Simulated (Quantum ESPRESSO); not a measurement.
# Calculated records

```json
{"subject": "Wannier-interpolated electron–phonon scattering in Al (Fm-3m)", "lattice_ang": [[0.0, 2.0062, 2.0062], [2.0062, 0.0, 2.0062], [2.0062, 2.0062, 0.0]], "atoms": [["Al", 0.0, 0.0, 0.0]], "method": "DFT PBEsol, scalar-relativistic, plane waves, PseudoDojo 0.4.1 norm-conserving pseudopotentials", "program": "Quantum ESPRESSO 7.5", "settings_of_one_run": "cutoff 544.2 eV, cold occupations, smearing width 0.2721 eV, n Wannier 4, projections Al: s;p, frozen window top 5 eV over the Fermi level, coarse k mesh 12×12×12, 4×4×4 q-mesh, 16×16×16 k-mesh, fine q mesh 24×24×24, fine mesh 48×48×48, delta width 0 eV; 0 is adaptive, window 0.32 eV, temperatures (150, 200, 273, 300, 400, 500) K", "cost": "15 runs, 2.1 h in all on 8 MPI ranks of Arm Neoverse N1, shared host (the runs of this entry)", "notes": "The last refinement of the mesh moved the resistivity by 16 %, so it is not converged, and no rank of the meshes against a measured value means much. N(E_F) runs from 0.17 to 0.19 states/eV a spin over these sums; λ is quoted for fine k 40×40×40, q 20×20×20, width 0.1 eV, and it is not converged. Between 150 and 500 K the resistivity rises by a factor of 2.97, against 3.33 for a straight line through the origin; phonon scattering should fall faster than that line on cooling, so the temperature dependence is not converged. The q mesh of ph.x (4×4×4), the k mesh and smearing of the ground state (16×16×16) and EPW’s coarse k mesh (12×12×12) were not varied. Only scattering by harmonic phonons counts; impurities, grain boundaries and thermal expansion are left out, and μ* is typed.", "results": {"wannier_functions_band_error": "4 functions; 32 meV r.m.s.", "coupling_constant_lambda_fine_k_40x40x40_q_20x20x20_width_0p1_ev_window_0p41_ev": "0.406", "omega_log": "26.0 meV", "tc_at_mu_star_0p13_allen_dynes": "0.62 K", "resistivity_at_300_k_24x24x24": "1.68 μΩ cm", "resistivity_at_300_k_32x32x32": "2.24 μΩ cm", "resistivity_at_300_k_40x40x40": "2.70 μΩ cm", "resistivity_at_300_k_48x48x48": "2.28 μΩ cm"}}
```

[The logs of pw.x and epw.x are selected lines.]

[Logs are printed without paths, hosts, clocks, repeated set-up lines and the standing remarks that a program may print on its own settings, such as how far it seeks lower states.]

[Hosts, paths, dates, database ids (printed as entryN), source tags and the programs' standing remarks are cut or masked in the printed files.]
